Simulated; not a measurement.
Records of electronic-structure calculations.

```xyz
5
Lattice="4.355 0.000 0.000 0.000 4.355 0.000 0.000 0.000 4.355" Properties=species:S:1:pos:R:3 pbc="T T T" subject="BaBiO3 (Pm-3m): the cell at rest" method="DFT PBEsol, scalar-relativistic, plane waves, PAW; PAW set soft_1" program="unnamed code" settings_of_one_run="cutoff 420 eV, 8×8×8 k-mesh, Methfessel-Paxton occupations, smearing width 0.2 eV, PAW set soft 1" cost="3 runs, 13 s in all on 4 threads of Arm Neoverse V2, shared host (the runs of this entry)" notes="This run has no spin polarisation although its electron count is odd. Spin-orbit coupling is left out, which can matter for the heavy elements here. The PAW files were made for PBE and serve the other functionals too." space_group_after_relaxation_within_0p01_a="Pm-3m" lattice_constant_a="4.355 Å" lattice_constant_b="4.355 Å" lattice_constant_c="4.355 Å" volume_per_atom="16.5 Å³"
Ba    2.177    2.177    2.177
Bi    0.000    0.000    0.000
O     0.000    2.177    0.000
O     2.177    0.000    0.000
O     0.000    0.000    2.177
```

[Logs are printed without paths, hosts, clocks, repeated set-up lines and the standing remarks that a program may print on its own settings, such as how far it seeks lower states.]

[Hosts, paths, dates, database ids (printed as entryN), source tags and the programs' standing remarks are cut or masked in the printed files.]
